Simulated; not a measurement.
# Angle-resolved view of bilayer InSe

Wanted: the bands by layer, the work function or ionisation potential, and valence spectra of bilayer InSe. Spin–orbit coupling is left out of the bands unless a step names it.

From the literature, measured:
- Band energy, 2L, splitting at Gamma between v and v1 (±3/2): 0.87 eV (micro-ARPES; exfoliated bilayer under graphene; 100 K; Graphene-covered film; difference of two fitted band energies). “Indirect to direct gap crossover in two-dimensional InSe revealed by ARPES”, 2019, arxiv:1901.06943.

Calculated with an electronic-structure code; DFT, PBEsol, plane-wave PAW, default files, scalar-relativistic.

## 1. The starting structure

The cell holds 8 atoms: 4 Se and 4 In. Cell: a = 4.000 Å, b = 4.000 Å, c = 28.798 Å, α = 90.0°, β = 90.0°, γ = 120.0°. It derives from InSe. How the cell was made: sheets cut from a layered crystal; 2 sheets; fields of 0 to 0.4 V/Å follow. Regions: L1, 1 atom (1 Se); L2, 1 atom (1 In); L3, 1 atom (1 In); mid, 2 atoms (2 Se); rest, 3 atoms (2 In and 1 Se). Vacuum lies along c.

## 2. Relaxing the atoms

Levels and vacuum steps follow bond lengths, so the atoms are relaxed first. A dispersion term is on, which sets the spacing of the sheets.

The input, input.yaml:

```yaml
crystal:
  lattice:
    - [4.0, 0.0, 0.0]
    - [-2.0, 3.464101615, 0.0]
    - [0.0, 0.0, 28.797712]
  atoms:
    - { symbol: Se, position: [0.0, 0.0, 0.739562643] }
    - { symbol: In, position: [0.333333333, 0.666666667, 0.695571509] }
    - { symbol: In, position: [0.333333333, 0.666666667, 0.597624561] }
    - { symbol: Se, position: [0.0, 0.0, 0.553516196] }
    - { symbol: Se, position: [0.333333333, 0.666666667, 0.446483804] }
    - { symbol: In, position: [0.666666667, 0.333333333, 0.40249267] }
    - { symbol: In, position: [0.666666667, 0.333333333, 0.304545722] }
    - { symbol: Se, position: [0.333333333, 0.666666667, 0.260437357] }
kpoints:
  mp_grid: { grid: [6, 6, 1] }
scf:
  occupations: { method: fermi_dirac, width: 0.02 }
  n_extra_bands: 8
hamiltonian:
  xc: pbesol
  pseudopotentials: { kind: paw }
  dispersion: d3bj
output:
  forces: true
  write_potential: true
  volumetric_format: []
relax:
  f_tol: 0.03
  max_steps: 45
```

On the command line:

```bash
$ dft run input.yaml --threads 4 --pin off --max-ram 11264MiB --backend cpu --events-out ev --progress --plain --runs-dir out
```

Numbers of over 12 decimals in the logs are rounded to 6 here.

Output:

```text
scf.n_extra_bands = 8 over 58 filled bands (N_el = 116.0): the run solves 66 bands
Engine: dft, aarch64-unknown-linux-gnu
Pseudopotentials: kind: paw
Pseudopotential: Se, paw, valence charge 16, recommended cutoff 420 eV (normal), Se.paw
Pseudopotential: In, paw, valence charge 13, recommended cutoff 420 eV (normal), In.paw
Functional definition: PBEsol
  exchange = pbesol_x
  correlation = pbesol_c
Crystal: 8 atoms, lattice volume = 399.033 Å³
Basis set: ecut = 420 eV, 7861 PW (Γ), exchange–correlation on 54×54×400 points (8 copies of the dense FFT grid, shifted against one another)
Bands: 66, of which v1, the nominal top of the filled ones, is band 58 counted from 1 (57 counted from 0)
Symmetry: 6 space group operations
Space group: P3m1 (ITA 156), of the structure as read, at distance tolerance 7.4e-5 Å
k-points: 7 of 36 (time reversal used)
Non-local potential: Se, projectors of the file, l = 0: 2, l = 1: 2, l = 2: 3, l = 3: 1
Non-local potential: In, projectors of the file, l = 0: 2, l = 1: 2, l = 2: 2, l = 3: 2
PAW form: soft (Blöchl's): semilocal exchange-correlation on the pseudo side does not see the compensation charge
PAW frozen core: Se, regenerated for the run's functional, and the local potential with it (the file was generated under x = pbe(κ = 0.804, μ = 0.219515), c = pbe(β = 0.066725))
PAW frozen core: In, regenerated for the run's functional, and the local potential with it (the file was generated under x = pbe(κ = 0.804, μ = 0.219515), c = pbe(β = 0.066725))
PAW one-centre angular grid: Se, 590 points (default); XC on 64 Gauss nodes
PAW one-centre angular grid: In, 590 points (default); XC on 64 Gauss nodes
Initial density: superposition of atomic densities (neutral atoms: chi_scale 0, normalization atom), corrected by the library's trained network
Initial wavefunctions: pseudopotential atomic-orbital guess
Functional: x = pbesol(κ = 0.804, μ = 0.123457), c = pbesol(β = 0.046)
SCF iter   1: F=—  HF=-43804.242659 eV  |F-HF|=—  |Δ(HF+E_count)|=         —  Δρ=3.51e-3  dr2=1.68e-1  ethr=1.77e-3  ⟨swp⟩=7.9  Hψ=1978  notcnv=0
preconditioner: auto → Resta (q_TF=auto, 2.221 Å⁻¹)  ε∞=2.5  [insulator: Δε(μ)=1.081 eV  Ē_g=13.080 eV  σ=0.020 eV  W_gap=1.00  n_scr=86 (ndim 8)  ℏωp=16.2 eV  f_vac=0.427  D(μ)=0.00/eV (n_scr^D=0)  ε∞_Penn≈2.5  vacuum switching on, ρ_ref=1.2e-2 e/Å³]
SCF iter   2: F=—  HF=-43804.221668 eV  |F-HF|=—  |Δ(HF+E_count)|=   2.10e-2  Δρ=1.66e-3  dr2=8.51e-2  ethr=1.45e-4  ⟨swp⟩=3.0  Hψ=658  notcnv=0  defer=26
SCF iter   3: F=—  HF=-43804.214126 eV  |F-HF|=—  |Δ(HF+E_count)|=   7.54e-3  Δρ=8.19e-4  dr2=1.25e-2  ethr=7.34e-5  ⟨swp⟩=2.4  Hψ=527  notcnv=0  defer=26
SCF iter   4: F=—  HF=-43804.213101 eV  |F-HF|=—  |Δ(HF+E_count)|=   1.03e-3  Δρ=4.16e-4  dr2=9.21e-4  ethr=1.08e-5  ⟨swp⟩=1.9  Hψ=507  notcnv=0  defer=26
SCF iter   5: F=—  HF=-43804.213236 eV  |F-HF|=—  |Δ(HF+E_count)|=   1.34e-4  Δρ=1.57e-4  dr2=9.99e-5  ethr=7.94e-7  ⟨swp⟩=2.0  Hψ=534  notcnv=0  defer=26
SCF iter   6: F=-43804.213295 eV  HF=-43804.213297 eV  |F-HF|=2.42e-6  |Δ(HF+E_count)|=   6.18e-5  Δρ=3.60e-5  dr2=1.21e-5  ethr=1.94e-8  ⟨swp⟩=11.0  Hψ=4440  notcnv=0
SCF 1 converged in 6 iterations: F = -43804.213295 eV  dr2 = 1.21e-5
  greatest PAW one-centre occupation: 1.000 electrons in one spin orbital (limit 2), on the Se atom at site 4 (counted from 0), in its partial waves of l = 2
relax step   1: F+E_penalty+E_count = -43804.21329501 eV  Δ(F+E_penalty+E_count) = +0.000e0 eV  max|allowed force component| = 3.481e-1 eV/Å  Δτ_max = 0.0000 Å  (6 SCF iters, dr2 threshold 2.25e-5 eV, accepted)
Initial density: handed on by an earlier stage of this run
Initial wavefunctions: those handed on with the density
iter 1 solved again at ethr=6.70e-5 eV; its pass at ethr=3.10e-3 eV (dr2=7.77e-2 eV) is discarded
SCF iter   1: F=—  HF=-43804.168878 eV  |F-HF|=—  |Δ(HF+E_count)|=         —  Δρ=5.82e-3  dr2=7.84e-2  ethr=6.70e-5  ⟨swp⟩=2.0  Hψ=1880  notcnv=0  defer=26
preconditioner: auto → Resta (q_TF=auto, 2.221 Å⁻¹)  ε∞=2.5  [insulator: Δε(μ)=1.202 eV  Ē_g=13.158 eV  σ=0.020 eV  W_gap=1.00  n_scr=86 (ndim 8)  ℏωp=16.2 eV  f_vac=0.439  D(μ)=0.00/eV (n_scr^D=0)  ε∞_Penn≈2.5  vacuum switching on, ρ_ref=1.3e-2 e/Å³]
SCF iter   2: F=—  HF=-43804.157503 eV  |F-HF|=—  |Δ(HF+E_count)|=   1.14e-2  Δρ=2.90e-3  dr2=2.74e-2  ethr=6.70e-5  ⟨swp⟩=2.0  Hψ=518  notcnv=0  defer=26
SCF iter   3: F=—  HF=-43804.156387 eV  |F-HF|=—  |Δ(HF+E_count)|=   1.12e-3  Δρ=1.52e-3  dr2=2.79e-2  ethr=2.36e-5  ⟨swp⟩=2.1  Hψ=525  notcnv=0  defer=26
SCF iter   4: F=—  HF=-43804.153798 eV  |F-HF|=—  |Δ(HF+E_count)|=   2.59e-3  Δρ=2.37e-4  dr2=8.65e-4  ethr=2.36e-5  ⟨swp⟩=2.0  Hψ=531  notcnv=0  defer=26
SCF iter   5: F=—  HF=-43804.153703 eV  |F-HF|=—  |Δ(HF+E_count)|=   9.54e-5  Δρ=1.02e-4  dr2=6.59e-5  ethr=7.46e-7  ⟨swp⟩=2.1  Hψ=669  notcnv=0  defer=26
SCF iter   6: F=—  HF=-43804.153709 eV  |F-HF|=—  |Δ(HF+E_count)|=   5.90e-6  Δρ=4.32e-5  dr2=1.67e-5  ethr=5.68e-8  ⟨swp⟩=2.0  Hψ=796  notcnv=0  defer=26
SCF iter   7: F=—  HF=-43804.153712 eV  |F-HF|=—  |Δ(HF+E_count)|=   3.03e-6  Δρ=2.10e-5  dr2=1.03e-5  ethr=6.53e-9  ⟨swp⟩=10.9  Hψ=4356  notcnv=0
SCF iter   8: F=-43804.153711 eV  HF=-43804.153711 eV  |F-HF|=5.80e-8  |Δ(HF+E_count)|=   9.51e-7  Δρ=5.84e-6  dr2=2.57e-7  ethr=6.53e-9  ⟨swp⟩=10.0  Hψ=4139  notcnv=0
SCF 2 converged in 8 iterations: F = -43804.153711 eV  dr2 = 2.57e-7
relax step   2: F+E_penalty+E_count = -43804.15371078 eV  Δ(F+E_penalty+E_count) = +5.958e-2 eV  max|allowed force component| = 9.662e-1 eV/Å  Δτ_max = 0.1906 Å  (8 SCF iters, dr2 threshold 7.57e-6 eV, rejected (line search))
SCF iter   1: F=—  HF=-43804.247870 eV  |F-HF|=—  |Δ(HF+E_count)|=         —  Δρ=3.17e-3  dr2=2.32e-2  ethr=1.76e-4  ⟨swp⟩=5.6  Hψ=1285  notcnv=0  defer=19
preconditioner: auto → Resta (q_TF=auto, 2.221 Å⁻¹)  ε∞=2.5  [insulator: Δε(μ)=1.120 eV  Ē_g=13.144 eV  σ=0.020 eV  W_gap=1.00  n_scr=86 (ndim 8)  ℏωp=16.2 eV  f_vac=0.431  D(μ)=0.00/eV (n_scr^D=0)  ε∞_Penn≈2.5  vacuum switching on, ρ_ref=1.3e-2 e/Å³]
SCF iter   2: F=—  HF=-43804.243754 eV  |F-HF|=—  |Δ(HF+E_count)|=   4.12e-3  Δρ=1.46e-3  dr2=7.99e-3  ethr=2.00e-5  ⟨swp⟩=2.1  Hψ=798  notcnv=0  defer=24
SCF iter   3: F=—  HF=-43804.243568 eV  |F-HF|=—  |Δ(HF+E_count)|=   1.86e-4  Δρ=8.48e-4  dr2=8.35e-3  ethr=6.89e-6  ⟨swp⟩=2.0  Hψ=538  notcnv=0  defer=24
SCF iter   4: F=—  HF=-43804.242863 eV  |F-HF|=—  |Δ(HF+E_count)|=   7.05e-4  Δρ=2.04e-4  dr2=6.39e-4  ethr=6.89e-6  ⟨swp⟩=2.0  Hψ=525  notcnv=0  defer=24
SCF iter   5: F=—  HF=-43804.242812 eV  |F-HF|=—  |Δ(HF+E_count)|=   5.12e-5  Δρ=6.49e-5  dr2=2.18e-5  ethr=5.51e-7  ⟨swp⟩=2.0  Hψ=510  notcnv=0  defer=24
SCF iter   6: F=—  HF=-43804.242796 eV  |F-HF|=—  |Δ(HF+E_count)|=   1.57e-5  Δρ=3.02e-5  dr2=6.78e-6  ethr=1.88e-8  ⟨swp⟩=2.0  Hψ=716  notcnv=0  defer=24
SCF iter   7: F=—  HF=-43804.242798 eV  |F-HF|=—  |Δ(HF+E_count)|=   1.74e-6  Δρ=1.64e-5  dr2=5.80e-6  ethr=5.84e-9  ⟨swp⟩=2.0  Hψ=538  notcnv=0  defer=24
SCF iter   8: F=-43804.242797 eV  HF=-43804.242797 eV  |F-HF|=3.25e-8  |Δ(HF+E_count)|=   3.86e-7  Δρ=3.58e-6  dr2=8.96e-8  ethr=8.62e-11  ⟨swp⟩=8.6  Hψ=3421  notcnv=0
SCF 3 converged in 8 iterations: F = -43804.242797 eV  dr2 = 8.96e-8
relax step   3: F+E_penalty+E_count = -43804.24279724 eV  Δ(F+E_penalty+E_count) = -2.950e-2 eV  max|allowed force component| = 1.223e-1 eV/Å  Δτ_max = 0.0926 Å  (8 SCF iters, accepted)
[...]
relax step   4: F+E_penalty+E_count = -43804.25495043 eV  Δ(F+E_penalty+E_count) = -1.215e-2 eV  max|allowed force component| = 6.725e-2 eV/Å  Δτ_max = 0.0602 Å  (7 SCF iters, dr2 threshold 9.34e-7 eV, accepted)
[...]
relax step   5: F+E_penalty+E_count = -43804.26073099 eV  Δ(F+E_penalty+E_count) = -5.781e-3 eV  max|allowed force component| = 1.262e-1 eV/Å  Δτ_max = 0.1460 Å  (9 SCF iters, accepted)
[...]
relax step   6: F+E_penalty+E_count = -43804.26481706 eV  Δ(F+E_penalty+E_count) = -4.086e-3 eV  max|allowed force component| = 5.146e-3 eV/Å  Δτ_max = 0.0434 Å  (5 SCF iters, dr2 threshold 4.82e-6 eV, accepted)
iter 1 solved again at ethr=2.64e-9 eV; its pass at ethr=3.10e-3 eV (dr2=3.07e-6 eV) is discarded
SCF iter   1: F=—  HF=-43804.264806 eV  |F-HF|=—  |Δ(HF+E_count)|=         —  Δρ=2.45e-5  dr2=3.07e-6  ethr=2.64e-9  ⟨swp⟩=1.0  Hψ=1148  notcnv=0  defer=24
preconditioner: auto → Resta (q_TF=auto, 2.221 Å⁻¹)  ε∞=2.5  [insulator: Δε(μ)=1.009 eV  Ē_g=13.163 eV  σ=0.020 eV  W_gap=1.00  n_scr=86 (ndim 8)  ℏωp=16.2 eV  f_vac=0.441  D(μ)=0.00/eV (n_scr^D=0)  ε∞_Penn≈2.5  vacuum switching on, ρ_ref=1.3e-2 e/Å³]
SCF iter   2: F=—  HF=-43804.264818 eV  |F-HF|=—  |Δ(HF+E_count)|=   1.22e-5  Δρ=1.36e-5  dr2=7.85e-7  ethr=2.64e-9  ⟨swp⟩=2.0  Hψ=517  notcnv=0  defer=24
SCF iter   3: F=—  HF=-43804.264818 eV  |F-HF|=—  |Δ(HF+E_count)|=   2.10e-7  Δρ=7.77e-6  dr2=4.81e-7  ethr=6.77e-10  ⟨swp⟩=2.0  Hψ=516  notcnv=0  defer=24
SCF iter   4: F=—  HF=-43804.264819 eV  |F-HF|=—  |Δ(HF+E_count)|=   1.34e-7  Δρ=2.68e-6  dr2=3.06e-7  ethr=4.14e-10  ⟨swp⟩=2.0  Hψ=516  notcnv=0  defer=24
SCF iter   5: F=-43804.264819 eV  HF=-43804.264819 eV  |F-HF|=8.29e-10  |Δ(HF+E_count)|=   1.78e-8  Δρ=1.09e-6  dr2=9.04e-9  ethr=8.62e-11  ⟨swp⟩=7.4  Hψ=3148  notcnv=0
SCF 7 converged in 5 iterations: F = -43804.264819 eV  dr2 = 9.04e-9
relax step   7: F+E_penalty+E_count = -43804.26481859 eV  Δ(F+E_penalty+E_count) = -1.529e-6 eV  max|allowed force component| = 5.725e-3 eV/Å  Δτ_max = 0.0000 Å  (5 SCF iters, accepted)
NSCF: frozen V_eff on 7 k-points
the band table was solved once a step of the walk had ended and its energy, with any forces and stress, was formed, with the checks that follow a solve (2158 applications of the Hamiltonian). They found nothing against the state; the energy, forces and stress were not computed again (output.eigenvalues in the input reference)
SCF converged after 5 iterations
Free energy (F): -43804.264819 eV
Harris-Foulkes:  -43804.264819 eV  (|F-HF|=8.29e-10)
Internal energy: -43804.264819 eV  (E = F + TS)
E sigma→0 (E₀):  -43804.264819 eV
Fermi energy:    2.177178 eV
--- Per-component energies (eV) ---
  E_band       = -2436.817822
  E_kinetic    = 1447.925615
  E_local      = -100967.392141  (includes V_loc(G=0)·N_el)
  E_nonlocal   = -897.013982
  E_hartree    = 49555.693470
  E_xc         = -1266.555128
  E_vxc        = -790.954301  (∫ρ·V_xc dr)
  E_paw        = -23808.072292  (= ΣΔE_a)
  E_vpaw       = -340.774707  (= ΣTr[D̂ρ^β])
  E_aug_tail   = -0.002307  (compensation charges beyond the density's cutoff)
  E_ewald      = 32128.207758
  E_disp       = -2.033223  (pairwise vdW)
  E_core_change = 4.977412  (= ΣΔE_core)
  E_smearing   = -0.000000  (= −TS)
  E_closure    = -0.000000  (closes the sum)
  Σ components = -43804.264819   (vs F -43804.264819, Δ=0.00e0)
--- Forces (eV/Å), atoms counted from 1 ---
  atom   1  Se     0.00000000    -0.00000000     0.00147672
  atom   2  In     0.00000000     0.00000000     0.00138535
  atom   3  In     0.00000000     0.00000000    -0.00012759
  atom   4  Se     0.00000000    -0.00000000     0.00572640
  atom   5  Se     0.00000000    -0.00000000    -0.00404183
  atom   6  In     0.00000000     0.00000000    -0.00135167
  atom   7  In     0.00000000     0.00000000    -0.00180900
  atom   8  Se     0.00000000    -0.00000000    -0.00124734
  max |Σ_I F_I| component: 1.11e-5 eV/Å
--- Band table (eV; the first three rows and the last of 7) ---
  k-point 0: bands = [... 54 lower, 0.8199, 0.8974, 0.8974, 1.6090, 2.6639, 3.4763, 4.0576, 4.1625, ... 4 higher]
  k-point 1: bands = [... 54 lower, 0.5196, 0.6527, 1.1111, 1.6543, 3.7626, 4.0206, 4.6893, 4.7851, ... 4 higher]
  k-point 2: bands = [... 54 lower, 0.0164, 0.1964, 0.7846, 0.9968, 3.5191, 3.7307, 3.9294, 4.1779, ... 4 higher]
  k-point 6: bands = [... 54 lower, -0.2167, -0.0447, 0.1260, 0.3819, 3.6690, 3.7969, 4.4912, 4.5346, ... 4 higher]
--- Relaxed structure (7 steps of the walk, 6 accepted, 0 SCFs on fresh bases) ---
  F+E_penalty+E_count = -43804.26481859 eV   max|allowed force component| = 5.725e-3 eV/Å
  atoms:
    - { symbol: Se, position: [-2.775557561562892e-17, -1.6190752446758435e-17, 0.730936] }
    - { symbol: In, position: [0.333333, 0.666667, 0.686798] }
    - { symbol: In, position: [0.333333, 0.666667, 0.591168] }
    - { symbol: Se, position: [-2.775557561562892e-17, -1.6190752446758435e-17, 0.547180] }
    - { symbol: Se, position: [0.333333, 0.666667, 0.452823] }
    - { symbol: In, position: [0.666667, 0.333333, 0.408898] }
    - { symbol: In, position: [0.666667, 0.333333, 0.313288] }
    - { symbol: Se, position: [0.333333, 0.666667, 0.269144] }
```

It took 31 s on 4 threads of Arm Neoverse V1, shared host; peak memory 0.89 GiB; 2 min of CPU time.

Relaxation path:

| step | energy less that of the first step (eV) | largest force component (eV/Å) |
| --- | --- | --- |
| 1 | 0.0000 | 0.3481 |
| 2 | 0.0596 | 0.9662 |
| 3 | -0.0295 | 0.1223 |
| 4 | -0.0417 | 0.0673 |
| 5 | -0.0474 | 0.1262 |
| 6 | -0.0515 | 0.0051 |
| 7 | -0.0515 | 0.0057 |

Relaxation step 2 was tried and not accepted.

Forces are held to the 6 operations that the run works with; a distortion that breaks them can't arise in this run.

The atoms that moved most (Å):

| atom | dx | dy | dz | length |
| --- | --- | --- | --- | --- |
| In2 | 0.000 | 0.000 | -0.253 | 0.253 |
| In7 | 0.000 | 0.000 | 0.252 | 0.252 |
| Se8 | 0.000 | 0.000 | 0.251 | 0.251 |
| Se1 | 0.000 | 0.000 | -0.248 | 0.248 |
| In3 | 0.000 | 0.000 | -0.186 | 0.186 |
| In6 | 0.000 | 0.000 | 0.184 | 0.184 |
| Se5 | 0.000 | 0.000 | 0.183 | 0.183 |
| Se4 | 0.000 | 0.000 | -0.182 | 0.182 |

This step gave:

```yaml
free_energy: -43804.2648 eV
fermi_energy: 2.177 eV
symmetry_operations: 6
gap_on_the_k_mesh: 1.010 eV
ionisation_potential_upper_face: 5.603 eV
upper_vacuum_level_less_the_lowest_empty_level_kohn_sham_affinity: 4.593 eV
ionisation_potential_lower_face: 5.603 eV
```

The relaxation ends 6.4 meV an atom lower, with a largest force component of 0.0057 eV/Å.

## 3. Bands by layer

The main run: bands along the zone's path, each state's share in the top and middle regions, the DOS and the planar potential.

The input, input.yaml:

```yaml
crystal:
  lattice:
    - [3.9999999999, 0.0, 0.0]
    - [-2.0, 3.4641016151, 0.0]
    - [0.0, 0.0, 28.797712]
  atoms:
    - { symbol: Se, position: [0.0, 0.0, 0.73093552] }
    - { symbol: In, position: [0.3333333333, 0.6666666667, 0.6867975767] }
    - { symbol: In, position: [0.3333333333, 0.6666666667, 0.5911681013] }
    - { symbol: Se, position: [0.0, 0.0, 0.5471802371] }
    - { symbol: Se, position: [0.3333333333, 0.6666666667, 0.4528230819] }
    - { symbol: In, position: [0.6666666667, 0.3333333333, 0.4088979102] }
    - { symbol: In, position: [0.6666666667, 0.3333333333, 0.3132875802] }
    - { symbol: Se, position: [0.3333333333, 0.6666666667, 0.2691444545] }
kpoints:
  mp_grid: { grid: [6, 6, 1] }
scf:
  occupations: { method: fermi_dirac, width: 0.02 }
  n_extra_bands: 13
hamiltonian:
  xc: pbesol
  pseudopotentials: { kind: paw }
output:
  forces: true
  write_potential: true
  volumetric_format: []
  dos:
    projected: true
    de: 0.05
    e_range: [-30, 12]
    method: { smearing: { sigma: 0.12, scheme: gaussian } }
  eigenstates:
    kpoints:
      - [0.33333333, 0.33333333, 0.0]
      - [0.31666667, 0.31666667, 0.0]
      - [0.3, 0.3, 0.0]
      - [0.28333333, 0.28333333, 0.0]
      - [0.26666667, 0.26666667, 0.0]
      - [0.25, 0.25, 0.0]
      # [... 40 more points ...]
      - [0.36666667, 0.26666667, 0.0]
      - [0.35, 0.3, 0.0]
    e_range: [-8.0, 6.0]
    unfold:
      supercell_matrix: [[1, 0, 0], [0, 1, 0], [0, 0, 1]]
      layers:
        axis: 3
        edges: [0.130244, 0.360978, 0.408087, 0.591993, 0.638982, 0.869835]
```

Output:

```text
[...]
Crystal: 8 atoms, lattice volume = 399.033 Å³
Basis set: ecut = 420 eV, 7861 PW (Γ), exchange–correlation on 54×54×400 points (8 copies of the dense FFT grid, shifted against one another)
Bands: 71, of which v1, the nominal top of the filled ones, is band 58 counted from 1 (57 counted from 0)
Symmetry: 6 space group operations
[...]
k-points: 7 of 36 (time reversal used)
[...]
SCF iter   1: F=—  HF=-43802.261759 eV  |F-HF|=—  |Δ(HF+E_count)|=         —  Δρ=3.52e-3  dr2=1.74e-1  ethr=1.77e-3  ⟨swp⟩=7.3  Hψ=2134  notcnv=0  defer=2
[...]
SCF iter   9: F=-43802.231596 eV  HF=-43802.231596 eV  |F-HF|=4.25e-9  |Δ(HF+E_count)|=   3.13e-7  Δρ=3.10e-6  dr2=6.50e-8  ethr=8.62e-11  ⟨swp⟩=18.7  Hψ=3968  notcnv=0
SCF 1 converged in 9 iterations: F = -43802.231596 eV  dr2 = 6.50e-8
[...]
NSCF: frozen V_eff on 48 k-points
WARN: The input density's exchange-correlation potential varies sharply where the density is thin. Do not read a vacuum level from v_tot or v_xc, or from such a field of the output density. On a cell that repeats whose density bears no net charge and no dipole along the vacuum's axis use v_es (v_loc + v_h of the components); under efield.dipole_correction with no amplitude use v_es + v_field, which holds any external [...]
SCF converged after 9 iterations
Free energy (F): -43802.231596 eV
[...]
Internal energy: -43802.231596 eV  (E = F + TS)
E sigma→0 (E₀):  -43802.231596 eV
Fermi energy:    2.177218 eV
[...]
--- Forces (eV/Å), atoms counted from 1 ---
  atom   1  Se     0.00000000    -0.00000000     0.06604001
  atom   2  In     0.00000000     0.00000000     0.05479834
  atom   3  In    -0.00000000     0.00000000     0.03061929
  atom   4  Se     0.00000000    -0.00000000     0.00965556
  atom   5  Se     0.00000000    -0.00000000    -0.01082738
  atom   6  In     0.00000000     0.00000000    -0.02918843
  atom   7  In     0.00000000     0.00000000    -0.05530887
  atom   8  Se     0.00000000    -0.00000000    -0.06574828
  max |Σ_I F_I| component: 4.02e-5 eV/Å
--- Band table (eV; the first three rows and the last of 7) ---
  k-point 0: bands = [... 54 lower, 0.8199, 0.8975, 0.8975, 1.6090, 2.6639, 3.4764, 4.0576, 4.1626, ... 9 higher]
  k-point 1: bands = [... 54 lower, 0.5196, 0.6527, 1.1111, 1.6543, 3.7626, 4.0206, 4.6894, 4.7851, ... 9 higher]
  k-point 2: bands = [... 54 lower, 0.0164, 0.1964, 0.7846, 0.9969, 3.5191, 3.7307, 3.9295, 4.1779, ... 9 higher]
  k-point 6: bands = [... 54 lower, -0.2167, -0.0447, 0.1260, 0.3820, 3.6691, 3.7969, 4.4913, 4.5346, ... 9 higher]
```

Elapsed: 54 s, on 4 threads; peak memory 1.4 GiB.

This step gave:

```yaml
free_energy: -43802.2316 eV
zero_of_energy: valence-band maximum
share_of_occupied_states_in_no_projected_shell: 0.0027 of the occupied states in the window
ionisation_potential_upper_face: 5.544 eV
ionisation_potential_lower_face: 5.544 eV
gap_on_the_path: 0.9506 eV
```

[end of part 1 of 4]

[Logs are printed without paths, hosts, clocks, repeated set-up lines and the standing remarks that a program may print on its own settings, such as how far it seeks lower states.]

[Hosts, paths, dates, database ids (printed as entryN), source tags and the programs' standing remarks are cut or masked in the printed files.]

[Maps of the electrostatic potential energy from the program leave out the sawtooth potential of an applied field or a dipole correction, so their vacuum need not be flat; work functions include it.]
